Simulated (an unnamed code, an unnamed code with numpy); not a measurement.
## Ta2O5: Seebeck coefficient, 300 K against p-type doping, fitted and tested on a withheld row

System: Ta2O5, 2 Ta and 5 O in the cell, space group I4/mmm. Cell as run: a = 6.055, b = 6.055, c = 6.055 Å, angles 128.7, 128.7, 75.5°, 7 atoms. From the study “Ta2O5: band edges, effective masses and transport”.

Method: DFT PBEsol, scalar-relativistic, plane waves, PAW; PAW set soft_1 (unnamed code). Settings shared by all rows: cutoff 600 eV. Semilocal functionals usually give gaps that are too small, and light masses that are too light along with them. Spin–orbit coupling is left out, which can shift and split bands of the heavier elements.

Boltzmann transport in rigid bands with a constant relaxation time, without phonon drag. Mean of the diagonal.

The table, with one value held back:

| p-type doping (cm⁻³) | Seebeck coefficient, 300 K (μV/K) |
| --- | --- |
| 1.000e17 | 821.6 |
| 1.000e18 | 623.1 |
| 3.000e18 | ? |
| 1.000e19 | 424.5 |
| 3.000e19 | 329.4 |
| 1.000e20 | 224.3 |
| 3.000e20 | 126.9 |
| 1.000e21 | 30.2 |

Choose a law, fit it, and give the withheld Seebeck coefficient, 300 K (p-type doping = 3.000e18 cm⁻³).

**Law.** For a non-degenerate semiconductor the Seebeck coefficient moves by (k/e) ln 10 = 198 μV/K for each decade of carriers, a straight line in log10 n. Only rows with |S| over 200 μV/K (a picked bound, near the onset of degeneracy) and past any maximum of |S| are used. In symbols, S = c0 + c1 log10 n, with Seebeck coefficient, 300 K in μV/K.

**Fit.** Least squares on 5 rows: the means are 18.6954 for log10 n and 484.58 for the value; the sums about the means are Sxx = 5.76362 and Sxy = -1146.86. So c1 = Sxy/Sxx = -198.983 and c0 = 484.58 − c1 × 18.6954 = 4204.64.

| p-type doping (cm⁻³) | log10 n | computed | fit | computed − fit |
| --- | --- | --- | --- | --- |
| 1.000e17 | 17 | 821.6 | 821.93 | -0.33 |
| 1.000e18 | 18 | 623.1 | 622.95 | 0.15 |
| 1.000e19 | 19 | 424.5 | 423.96 | 0.54 |
| 3.000e19 | 19.477 | 329.4 | 329.05 | 0.35 |
| 1.000e20 | 20 | 224.3 | 224.98 | -0.68 |

The slope is -199 μV/K a decade, 100 % of the non-degenerate 198.

**Prediction.** At p-type doping = 3.000e18 cm⁻³, log10 n = 18.477, so the law predicts 528.03 μV/K. The computed value is 528.4 μV/K, 0.37 above the prediction (0.1 % of it). The row lies between fitted rows, so this is an interpolation. The miss is about equal to the rms residual of the fit, 0.45.

Measured cost of this study's runs, whether or not they are used above (unnamed code, PBEsol, Ta2O5, 7 atoms, k-mesh 6×6×6, cutoff 600 eV), all on 8 threads of Arm Neoverse V1, shared host:

| run | dense mesh | runs | wall time |
| --- | --- | --- | --- |
| SCF | – | 1 | 2.4 s |
| cell relaxation | – | 2 | 4.9 to 13 s each |
| SCF, dense-mesh levels and bands, from a saved state | 12×12×12 | 1 | 11 s |
| SCF and states at listed k-points, from a saved state | – | 1 | 9.4 s |

Each time is that of one step. Some steps read the files of earlier runs, which need not all be listed here.

[Hosts, paths, dates, database ids (printed as entryN), source tags and the programs' standing remarks are cut or masked in the printed files.]
